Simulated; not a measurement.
## H_i (6-fold void) (+1) in a 72-atom cell of BeH2 (Ibam)

Wanted: the geometry of H_i (6-fold void) at charge +1 in BeH2 (Ibam), and the states that it brings. We take a cell of 72 host atoms with 1 H put in.

Method: plane-wave PAW DFT, PBEsol; relaxation and single points of a defect supercell at fixed charge in a uniform background.

## (1) Starting point

The cell holds 73 atoms: 24 Be and 49 H. Cell: a = 11.555 Å, b = 8.530 Å, c = 9.625 Å, α = 78.8°, β = 46.4°, γ = 54.8°. It derives from BeH2 (space group Ibam). Nearest the centre at fractional (0.784, 0.507, 0.441): H73 at 0.00 Å, H71 at 1.77 Å, H64 at 1.78 Å, H44 at 1.82 Å, H36 at 1.84 Å, Be24 at 1.85 Å, H56 at 2.13 Å, H27 at 2.25 Å. The cell carries charge +1.

Screening for the image-charge correction: ε∞ = (3.63, 3.74, 3.59), ε0 = (4.37, 5.16, 5.26), from a response run on this crystal (DFPT, PBEsol) at that run's own cell.

The cell's shortest repeat is 8.0 Å.

## (2) Relaxing the atoms, PBEsol

Each atom starts 0.05 Å or so off its site in a random direction. Forces are taken at one point at (¼, ¼, ¼). The cell holds 1 electron fewer than the neutral one, with a uniform background that keeps it neutral on the whole.

Contents of qp1.relax/input.yaml:

```yaml
crystal:
  lattice:
    - [0.0, 8.75735955, 7.53777216]
    - [3.99332615, 0.0, 7.53777216]
    - [3.99332615, 8.75735955, 0.0]
  atoms:
    - { symbol: Be, position: [0.125, 0.625, 0.375] }
    - { symbol: Be, position: [0.375, 0.875, 0.625] }
    - { symbol: Be, position: [0.625, 0.125, 0.875] }
    - { symbol: Be, position: [0.875, 0.375, 0.125] }
    - { symbol: Be, position: [0.125, 0.625, 0.875] }
    - { symbol: Be, position: [0.375, 0.875, 0.125] }
    - { symbol: Be, position: [0.625, 0.125, 0.375] }
    - { symbol: Be, position: [0.875, 0.375, 0.625] }
    - { symbol: Be, position: [0.02468412, 0.47531588, 0.64340939] }
    - { symbol: Be, position: [0.27468412, 0.72531588, 0.89340939] }
    - { symbol: Be, position: [0.52468412, 0.97531588, 0.14340939] }
    - { symbol: Be, position: [0.77468412, 0.22531588, 0.39340939] }
    - { symbol: Be, position: [0.14340939, 0.35659061, 0.02468412] }
    - { symbol: Be, position: [0.39340939, 0.60659061, 0.27468412] }
    - { symbol: Be, position: [0.64340939, 0.85659061, 0.52468412] }
    - { symbol: Be, position: [0.89340939, 0.10659061, 0.77468412] }
    - { symbol: Be, position: [0.10659061, 0.89340939, 0.22531588] }
    - { symbol: Be, position: [0.35659061, 0.14340939, 0.47531588] }
    - { symbol: Be, position: [0.60659061, 0.39340939, 0.72531588] }
    - { symbol: Be, position: [0.85659061, 0.64340939, 0.97531588] }
    - { symbol: Be, position: [0.22531588, 0.77468412, 0.60659061] }
    - { symbol: Be, position: [0.47531588, 0.02468412, 0.85659061] }
    - { symbol: Be, position: [0.72531588, 0.27468412, 0.10659061] }
    - { symbol: Be, position: [0.97531588, 0.52468412, 0.35659061] }
    - { symbol: H, position: [0.16190418, 0.99209117, 0.24854513] }
    - { symbol: H, position: [0.41190418, 0.24209117, 0.49854513] }
    - { symbol: H, position: [0.66190418, 0.49209117, 0.74854513] }
    - { symbol: H, position: [0.91190418, 0.74209117, 0.99854513] }
    - { symbol: H, position: [0.00790883, 0.83809582, 0.40254049] }
    - { symbol: H, position: [0.25790883, 0.08809582, 0.65254049] }
    - { symbol: H, position: [0.50790883, 0.33809582, 0.90254049] }
    - { symbol: H, position: [0.75790883, 0.58809582, 0.15254049] }
    - { symbol: H, position: [0.24854513, 0.59745951, 0.66190418] }
    - { symbol: H, position: [0.49854513, 0.84745951, 0.91190418] }
    - { symbol: H, position: [0.74854513, 0.09745951, 0.16190418] }
    - { symbol: H, position: [0.99854513, 0.34745951, 0.41190418] }
    - { symbol: H, position: [0.09745951, 0.74854513, 0.99209117] }
    - { symbol: H, position: [0.34745951, 0.99854513, 0.24209117] }
    - { symbol: H, position: [0.59745951, 0.24854513, 0.49209117] }
    - { symbol: H, position: [0.84745951, 0.49854513, 0.74209117] }
    - { symbol: H, position: [0.21958051, 0.78041949, 0.46069034] }
    - { symbol: H, position: [0.46958051, 0.03041949, 0.71069034] }
    - { symbol: H, position: [0.71958051, 0.28041949, 0.96069034] }
    - { symbol: H, position: [0.96958051, 0.53041949, 0.21069034] }
    - { symbol: H, position: [0.21069034, 0.28930966, 0.46958051] }
    - { symbol: H, position: [0.46069034, 0.53930966, 0.71958051] }
    - { symbol: H, position: [0.71069034, 0.78930966, 0.96958051] }
    - { symbol: H, position: [0.96069034, 0.03930966, 0.21958051] }
    - { symbol: H, position: [0.03041949, 0.46958051, 0.78930966] }
    - { symbol: H, position: [0.28041949, 0.71958051, 0.03930966] }
    - { symbol: H, position: [0.53041949, 0.96958051, 0.28930966] }
    - { symbol: H, position: [0.78041949, 0.21958051, 0.53930966] }
    - { symbol: H, position: [0.03930966, 0.96069034, 0.78041949] }
    - { symbol: H, position: [0.28930966, 0.21069034, 0.03041949] }
    - { symbol: H, position: [0.53930966, 0.46069034, 0.28041949] }
    - { symbol: H, position: [0.78930966, 0.71069034, 0.53041949] }
    - { symbol: H, position: [0.15254049, 0.50145487, 0.25790883] }
    - { symbol: H, position: [0.40254049, 0.75145487, 0.50790883] }
    - { symbol: H, position: [0.65254049, 0.00145487, 0.75790883] }
    - { symbol: H, position: [0.90254049, 0.25145487, 0.00790883] }
    - { symbol: H, position: [0.00145487, 0.65254049, 0.58809582] }
    - { symbol: H, position: [0.25145487, 0.90254049, 0.83809582] }
    - { symbol: H, position: [0.50145487, 0.15254049, 0.08809582] }
    - { symbol: H, position: [0.75145487, 0.40254049, 0.33809582] }
    - { symbol: H, position: [0.24209117, 0.41190418, 0.84745951] }
    - { symbol: H, position: [0.49209117, 0.66190418, 0.09745951] }
    - { symbol: H, position: [0.74209117, 0.91190418, 0.34745951] }
    - { symbol: H, position: [0.99209117, 0.16190418, 0.59745951] }
    - { symbol: H, position: [0.08809582, 0.25790883, 0.00145487] }
    - { symbol: H, position: [0.33809582, 0.50790883, 0.25145487] }
    - { symbol: H, position: [0.58809582, 0.75790883, 0.50145487] }
    - { symbol: H, position: [0.83809582, 0.00790883, 0.75145487] }
    - { symbol: H, position: [0.784311, 0.507423, 0.440851] }
  host:
    repeats: [1, 1, 1]
    atoms:
      - { symbol: Be, position: [0.125, 0.625, 0.375] }
      - { symbol: Be, position: [0.375, 0.875, 0.625] }
      # ... 70 more atoms of the perfect host
total_charge: 1
basis:
  ecutwfc: 420
  xc_grid: 2
hamiltonian:
  xc: pbesol
kpoints:
  mp_grid: { grid: [1, 1, 1], shift: [0.25, 0.25, 0.25] }
scf:
  occupations: { method: fixed }
  max_iter: 80
output:
  forces: true
  charged_corrections:
    epsilon: [3.63, 3.74, 3.59]
    static_epsilon: [4.37, 5.16, 5.26]
    defect_position: [0.784311, 0.507423, 0.440851]
relax:
  f_tol: 0.02
  max_steps: 80
  random_displacement: { amplitude: 0.05, seed: 2371 }
checkpoint:
  write: "../qp1.relax.run"
  compress: false
  write_wavefunctions: true
  write_every: 100000
```

On the command line:

```console
> dft run input.yaml --threads 4 --pin off --max-ram 7536MiB --backend cpu --events-out ev --progress --plain --runs-dir out
```

Numbers of over 12 decimals in the logs are rounded to 6 here.

Log:

```text
[... repeated set-up lines and file paths are left out, and long positions are rounded to six places ...]
Engine: dft, aarch64-unknown-linux-gnu
Pseudopotentials: kind: paw
Pseudopotential: Be, paw, valence charge 2, recommended cutoff 420 eV (normal), Be.paw
Pseudopotential: H, paw, valence charge 1, recommended cutoff 420 eV (normal), H.paw
Functional definition: PBEsol
  exchange = pbesol_x
  correlation = pbesol_c
Crystal: 73 atoms, lattice volume = 527.207 Å³
Basis set: ecut = 420 eV, 10305 PW (Γ), exchange–correlation on 160×120×144 points (8 copies of the dense FFT grid, shifted against one another)
Bands: 121, of which v1, the nominal top of the filled ones, is band 48 counted from 1 (47 counted from 0)
Symmetry: 1 space group operations
k-points: 1
Non-local potential: Be, projectors of the file, l = 0: 2, l = 1: 2, l = 2: 1
Non-local potential: H, projectors of the file, l = 0: 2, l = 1: 1
PAW form: soft (Blöchl's): semilocal exchange-correlation on the pseudo side does not see the compensation charge
PAW frozen core: Be, regenerated for the run's functional, and the local potential with it (the file was generated under x = pbe(κ = 0.804, μ = 0.219515), c = pbe(β = 0.066725))
PAW one-centre angular grid: Be, 110 points (default); XC on 64 Gauss nodes
PAW one-centre angular grid: H, 110 points (default); XC on 64 Gauss nodes
Initial density: superposition of atomic densities (neutral atoms scaled as one to the charged cell's electrons: chi_scale 0, normalization atom), corrected by the library's trained network
Initial wavefunctions: pseudopotential atomic-orbital guess
Functional: x = pbesol(κ = 0.804, μ = 0.123457), c = pbesol(β = 0.046)
SCF iter   1: F=—  HF=-2935.623808 eV  |F-HF|=—  |Δ(HF+E_count)|=         —  Δρ=1.18e-2  dr2=1.06e0  ethr=1.77e-3  ⟨swp⟩=6.0  Hψ=475  notcnv=0  defer=69
preconditioner: auto → Resta (q_TF=auto, 2.054 Å⁻¹)  ε∞=2.7  [insulator: Δε(μ)=2.472 eV  Ē_g=12.189 eV  n_scr=78 (ndim 8)  ℏωp=15.8 eV  f_vac=0.000  ε∞_Penn≈2.7]
SCF iter   2: F=—  HF=-2935.352044 eV  |F-HF|=—  |Δ(HF+E_count)|=   2.72e-1  Δρ=5.09e-3  dr2=1.45e-1  ethr=1.10e-3  ⟨swp⟩=2.0  Hψ=132  notcnv=0  defer=70
SCF iter   3: F=—  HF=-2935.314617 eV  |F-HF|=—  |Δ(HF+E_count)|=   3.74e-2  Δρ=1.19e-3  dr2=7.84e-3  ethr=1.51e-4  ⟨swp⟩=4.0  Hψ=104  notcnv=0  defer=71
SCF iter   4: F=—  HF=-2935.314867 eV  |F-HF|=—  |Δ(HF+E_count)|=   2.50e-4  Δρ=2.02e-4  dr2=2.39e-4  ethr=8.17e-6  ⟨swp⟩=3.0  Hψ=171  notcnv=0  defer=71
SCF iter   5: F=—  HF=-2935.315055 eV  |F-HF|=—  |Δ(HF+E_count)|=   1.88e-4  Δρ=5.38e-5  dr2=2.30e-5  ethr=2.49e-7  ⟨swp⟩=2.0  Hψ=101  notcnv=0  defer=71
SCF iter   6: F=-2935.315069 eV  HF=-2935.315069 eV  |F-HF|=6.73e-7  |Δ(HF+E_count)|=   1.41e-5  Δρ=1.12e-5  dr2=9.57e-7  ethr=1.04e-8  ⟨swp⟩=3.0  Hψ=221  notcnv=0
SCF 1 converged in 6 iterations: F = -2935.315069 eV  dr2 = 9.57e-7
  greatest PAW one-centre occupation: 0.382 electrons in one spin orbital (limit 2), on the Be atom at site 7 (counted from 0), in its partial waves of l = 0
relax step   1: F+E_penalty+E_count = -2935.31506927 eV  Δ(F+E_penalty+E_count) = +0.000e0 eV  max|allowed force component| = 1.577e0 eV/Å  Δτ_max = 0.0000 Å  (6 SCF iters, dr2 threshold 1.00e-5 eV, accepted)
[... the SCF cycles and remarks between the steps are left out from here to the last step ...]
relax step   2: F+E_penalty+E_count = -2936.25124386 eV  Δ(F+E_penalty+E_count) = -9.362e-1 eV  max|allowed force component| = 9.281e-1 eV/Å  Δτ_max = 0.1947 Å  (4 SCF iters, dr2 threshold 1.00e-4 eV, accepted)
relax step   3: F+E_penalty+E_count = -2936.66763890 eV  Δ(F+E_penalty+E_count) = -4.164e-1 eV  max|allowed force component| = 5.254e-1 eV/Å  Δτ_max = 0.1954 Å  (4 SCF iters, dr2 threshold 5.38e-5 eV, accepted)
relax step   4: F+E_penalty+E_count = -2936.96655060 eV  Δ(F+E_penalty+E_count) = -2.989e-1 eV  max|allowed force component| = 9.936e-1 eV/Å  Δτ_max = 0.1951 Å  (4 SCF iters, dr2 threshold 8.84e-5 eV, accepted)
relax step   5: F+E_penalty+E_count = -2937.32323828 eV  Δ(F+E_penalty+E_count) = -3.567e-1 eV  max|allowed force component| = 1.040e0 eV/Å  Δτ_max = 0.1950 Å  (4 SCF iters, dr2 threshold 1.00e-4 eV, accepted)
relax step   6: F+E_penalty+E_count = -2937.64439840 eV  Δ(F+E_penalty+E_count) = -3.212e-1 eV  max|allowed force component| = 4.875e-1 eV/Å  Δτ_max = 0.1950 Å  (4 SCF iters, dr2 threshold 1.00e-4 eV, accepted)
relax step   7: F+E_penalty+E_count = -2937.95534789 eV  Δ(F+E_penalty+E_count) = -3.109e-1 eV  max|allowed force component| = 5.357e-1 eV/Å  Δτ_max = 0.1951 Å  (5 SCF iters, dr2 threshold 5.22e-5 eV, accepted)
relax step   8: F+E_penalty+E_count = -2938.20784675 eV  Δ(F+E_penalty+E_count) = -2.525e-1 eV  max|allowed force component| = 4.720e-1 eV/Å  Δτ_max = 0.1949 Å  (5 SCF iters, dr2 threshold 6.31e-5 eV, accepted)
relax step   9: F+E_penalty+E_count = -2938.40764653 eV  Δ(F+E_penalty+E_count) = -1.998e-1 eV  max|allowed force component| = 3.297e-1 eV/Å  Δτ_max = 0.1949 Å  (4 SCF iters, dr2 threshold 1.00e-4 eV, accepted)
relax step  10: F+E_penalty+E_count = -2938.54607147 eV  Δ(F+E_penalty+E_count) = -1.384e-1 eV  max|allowed force component| = 2.094e-1 eV/Å  Δτ_max = 0.1960 Å  (4 SCF iters, dr2 threshold 5.30e-5 eV, accepted)
relax step  11: F+E_penalty+E_count = -2938.61418198 eV  Δ(F+E_penalty+E_count) = -6.811e-2 eV  max|allowed force component| = 3.741e-1 eV/Å  Δτ_max = 0.2000 Å  (5 SCF iters, dr2 threshold 1.77e-5 eV, accepted)
relax step  12: F+E_penalty+E_count = -2938.62268615 eV  Δ(F+E_penalty+E_count) = -8.504e-3 eV  max|allowed force component| = 1.030e0 eV/Å  Δτ_max = 0.1773 Å  (4 SCF iters, dr2 threshold 5.64e-5 eV, accepted)
relax step  13: F+E_penalty+E_count = -2938.64788097 eV  Δ(F+E_penalty+E_count) = -2.519e-2 eV  max|allowed force component| = 4.685e-2 eV/Å  Δτ_max = 0.0614 Å  (4 SCF iters, dr2 threshold 1.00e-4 eV, accepted)
relax step  14: F+E_penalty+E_count = -2938.64788122 eV  Δ(F+E_penalty+E_count) = -2.503e-7 eV  max|allowed force component| = 4.694e-2 eV/Å  Δτ_max = 0.0000 Å  (3 SCF iters, accepted)
relax step  15: F+E_penalty+E_count = -2938.59259839 eV  Δ(F+E_penalty+E_count) = +5.528e-2 eV  max|allowed force component| = 2.483e-1 eV/Å  Δτ_max = 0.1828 Å  (6 SCF iters, rejected (line search))
relax step  16: F+E_penalty+E_count = -2938.65172881 eV  Δ(F+E_penalty+E_count) = -3.848e-3 eV  max|allowed force component| = 3.635e-2 eV/Å  Δτ_max = 0.0914 Å  (6 SCF iters, accepted)
relax step  17: F+E_penalty+E_count = -2938.65170014 eV  Δ(F+E_penalty+E_count) = +2.868e-5 eV  max|allowed force component| = 1.740e-1 eV/Å  Δτ_max = 0.1000 Å  (5 SCF iters, dr2 threshold 7.92e-7 eV, rejected (line search))
relax step  18: F+E_penalty+E_count = -2938.65331522 eV  Δ(F+E_penalty+E_count) = -1.586e-3 eV  max|allowed force component| = 1.664e-2 eV/Å  Δτ_max = 0.0500 Å  (5 SCF iters, accepted)
relax step  19: F+E_penalty+E_count = -2938.65276533 eV  Δ(F+E_penalty+E_count) = +5.499e-4 eV  max|allowed force component| = 1.220e-1 eV/Å  Δτ_max = 0.0489 Å  (5 SCF iters, rejected (line search))
relax step  20: F+E_penalty+E_count = -2938.65364010 eV  Δ(F+E_penalty+E_count) = -3.249e-4 eV  max|allowed force component| = 6.338e-2 eV/Å  Δτ_max = 0.0235 Å  (5 SCF iters, accepted)
relax step  21: F+E_penalty+E_count = -2938.65423375 eV  Δ(F+E_penalty+E_count) = -5.937e-4 eV  max|allowed force component| = 2.900e-2 eV/Å  Δτ_max = 0.0247 Å  (4 SCF iters, dr2 threshold 8.42e-7 eV, accepted)
relax step  22: F+E_penalty+E_count = -2938.65479234 eV  Δ(F+E_penalty+E_count) = -5.586e-4 eV  max|allowed force component| = 1.857e-2 eV/Å  Δτ_max = 0.0375 Å  (5 SCF iters, accepted)
relax step  23: F+E_penalty+E_count = -2938.65447394 eV  Δ(F+E_penalty+E_count) = +3.184e-4 eV  max|allowed force component| = 1.512e-1 eV/Å  Δτ_max = 0.0549 Å  (5 SCF iters, rejected (line search))
relax step  24: F+E_penalty+E_count = -2938.65513192 eV  Δ(F+E_penalty+E_count) = -3.396e-4 eV  max|allowed force component| = 2.788e-2 eV/Å  Δτ_max = 0.0267 Å  (5 SCF iters, accepted)
relax step  25: F+E_penalty+E_count = -2938.65534408 eV  Δ(F+E_penalty+E_count) = -2.122e-4 eV  max|allowed force component| = 5.048e-2 eV/Å  Δτ_max = 0.0277 Å  (5 SCF iters, accepted)
relax step  26: F+E_penalty+E_count = -2938.65540592 eV  Δ(F+E_penalty+E_count) = -6.184e-5 eV  max|allowed force component| = 7.302e-2 eV/Å  Δτ_max = 0.0313 Å  (3 SCF iters, dr2 threshold 2.55e-6 eV, accepted)
relax step  27: F+E_penalty+E_count = -2938.65369317 eV  Δ(F+E_penalty+E_count) = +1.713e-3 eV  max|allowed force component| = 9.923e-2 eV/Å  Δτ_max = 0.0439 Å  (4 SCF iters, dr2 threshold 5.33e-6 eV, rejected (line search))
relax step  28: F+E_penalty+E_count = -2938.65570604 eV  Δ(F+E_penalty+E_count) = -3.001e-4 eV  max|allowed force component| = 2.930e-2 eV/Å  Δτ_max = 0.0209 Å  (5 SCF iters, accepted)
SCF iter   1: F=—  HF=-2938.655795 eV  |F-HF|=—  |Δ(HF+E_count)|=         —  Δρ=3.71e-4  dr2=3.97e-4  ethr=1.18e-5  ⟨swp⟩=5.0  Hψ=217  notcnv=0  defer=71
SCF iter   2: F=—  HF=-2938.655806 eV  |F-HF|=—  |Δ(HF+E_count)|=   1.17e-5  Δρ=1.88e-4  dr2=9.72e-5  ethr=4.14e-7  ⟨swp⟩=1.0  Hψ=129  notcnv=0  defer=71
SCF iter   3: F=—  HF=-2938.655835 eV  |F-HF|=—  |Δ(HF+E_count)|=   2.85e-5  Δρ=1.46e-5  dr2=1.07e-6  ethr=1.01e-7  ⟨swp⟩=3.0  Hψ=102  notcnv=0  defer=67
SCF iter   4: F=-2938.655836 eV  HF=-2938.655836 eV  |F-HF|=5.30e-8  |Δ(HF+E_count)|=   7.74e-7  Δρ=3.21e-6  dr2=6.48e-8  ethr=1.04e-10  ⟨swp⟩=4.0  Hψ=269  notcnv=0
SCF 29 converged in 4 iterations: F = -2938.655836 eV  dr2 = 6.48e-8
relax step  29: F+E_penalty+E_count = -2938.65583577 eV  Δ(F+E_penalty+E_count) = -1.297e-4 eV  max|allowed force component| = 6.896e-3 eV/Å  Δτ_max = 0.0214 Å  (4 SCF iters, accepted)
NSCF: frozen V_eff on 1 k-points
the band table was solved once a step of the walk had ended and its energy, with any forces and stress, was formed, with the checks that follow a solve (787 applications of the Hamiltonian). They found nothing against the state; [...]
SCF converged after 4 iterations
Free energy (F): -2938.655836 eV
Harris-Foulkes:  -2938.655836 eV  (|F-HF|=5.30e-8)
Internal energy: -2938.655836 eV  (E = F + TS)
E sigma→0 (E₀):  -2938.655836 eV
Fermi energy:    -1.060220 eV
--- Per-component energies (eV) ---
  E_band       = -336.765759
  E_kinetic    = 1136.484497
  E_local      = -1018.658826  (includes V_loc(G=0)·N_el)
  E_nonlocal   = 185.649127
  E_hartree    = 229.856877
  E_xc         = -882.528472
  E_vxc        = -1035.363820  (∫ρ·V_xc dr)
  E_paw        = -1398.483686  (= ΣΔE_a)
  E_vpaw       = -64.527815  (= ΣTr[D̂ρ^β])
  E_aug_tail   = -0.062684  (compensation charges beyond the density's cutoff)
  E_ewald      = -1191.141421
  E_core_change = 0.228752  (= ΣΔE_core)
  E_smearing   = -0.000000  (= −TS)
  E_closure    = -0.000000  (closes the sum)
  E_deformation_potential = 9.147940  (in the stress; not in F)
  Σ components = -2938.655836   (vs F -2938.655836, Δ=0.00e0)
--- Forces (eV/Å), atoms counted from 1 ---
  atom   1  Be     0.00024678    -0.00100608     0.00143100
  atom   2  Be    -0.00188864     0.00127151     0.00376508
  [... 5 atoms left out ...]
  atom   8  Be     0.00137074    -0.00247631     0.00201870
  [... 6 atoms left out ...]
  atom  15  Be    -0.00689489     0.00095951     0.00570691
  [... 8 atoms left out ...]
  atom  24  Be    -0.00174856    -0.00024183    -0.00152906
  [... 2 atoms left out ...]
  atom  27  H     -0.00039709     0.00105470     0.00049021
  [... 8 atoms left out ...]
  atom  36  H     -0.00014181     0.00059051     0.00071669
  [... 7 atoms left out ...]
  atom  44  H     -0.00013549    -0.00115461    -0.00226118
  [... 11 atoms left out ...]
  atom  56  H      0.00313661    -0.00214882    -0.00210898
  [... 7 atoms left out ...]
  atom  64  H     -0.00032317    -0.00120197    -0.00075991
  [... 6 atoms left out ...]
  atom  71  H     -0.00040081     0.00362642    -0.00210312
  [... 1 atom left out ...]
  atom  73  H     -0.00011895    -0.00356231     0.00325005
  max |Σ_I F_I| component: 5.64e-5 eV/Å
--- Charged-cell corrections in eV (Makov–Payne, q = +1.000 e, ε = [4.370, 5.160, 5.260]) ---
  F (periodic)     = -2938.655836  (uncorrected; the corrections below are reported, never added to it)
  E_corr1          = +0.519439  (monopole, q²α_M/2ε̄L, of the cell on which ε is isotropic)
  F Makov-Payne    = -2938.136397  (F + E_corr1; no measured alignment; for a localised charge, not one spread in a band: unchecked)
  no potential alignment in this run, which stands beside a crystal: run the host's input off dft write-host-input, and read the two finished runs by dft place-levels (neither reads a slab, a wire or a sheet, whose cell leaves a vacuum)
--- Band table (eV) ---
  k-point 0: bands = ["-8.3637", "-7.5050", "-6.8697", "-6.6951", [... 113 left out ...] "12.4259", "12.5172", "12.5949", "12.7616"]
--- Relaxed structure (29 steps of the walk, 24 accepted, 0 SCFs on fresh bases) ---
  F+E_penalty+E_count = -2938.65583577 eV   max|allowed force component| = 6.896e-3 eV/Å
  atoms:
    - { symbol: Be, position: [0.132485, 0.619871, 0.369245] }
    - { symbol: Be, position: [0.239603, 0.933755, 0.695033] }
    [... 5 atoms left out ...]
    - { symbol: Be, position: [0.882224, 0.373047, 0.618805] }
    [... 6 atoms left out ...]
    - { symbol: Be, position: [0.673943, 0.856185, 0.517417] }
    [... 8 atoms left out ...]
    - { symbol: Be, position: [0.995818, 0.510151, 0.345001] }
    [... 2 atoms left out ...]
    - { symbol: H, position: [0.669299, 0.490358, 0.740432] }
    [... 8 atoms left out ...]
    - { symbol: H, position: [1.008806, 0.338132, 0.404729] }
    [... 7 atoms left out ...]
    - { symbol: H, position: [0.978497, 0.526969, 0.206937] }
    [... 11 atoms left out ...]
    - { symbol: H, position: [0.810421, 0.694985, 0.524844] }
    [... 7 atoms left out ...]
    - { symbol: H, position: [0.747176, 0.403095, 0.344212] }
    [... 6 atoms left out ...]
    - { symbol: H, position: [0.591244, 0.737889, 0.542092] }
    [... 1 atom left out ...]
    - { symbol: H, position: [0.622637, 0.768475, 0.444388] }
```

The job ended after 62 s (4 threads of Arm Neoverse V1, shared host; peak memory 0.75 GiB; 3.7 min of CPU time).

(Continued in part 2 of 2.)

[Logs are printed without paths, hosts, clocks, repeated set-up lines and the standing remarks that a program may print on its own settings, such as how far it seeks lower states.]

[Hosts, paths, dates, database ids (printed as entryN), source tags and the programs' standing remarks are cut or masked in the printed files.]

[A defect's name tells the site on which it was built; relaxed atoms can leave that site.]

[For some hosts the program warned that the k-mesh of the response run may be too coarse for force constants and the static dielectric constant; such warnings are not shown here.]
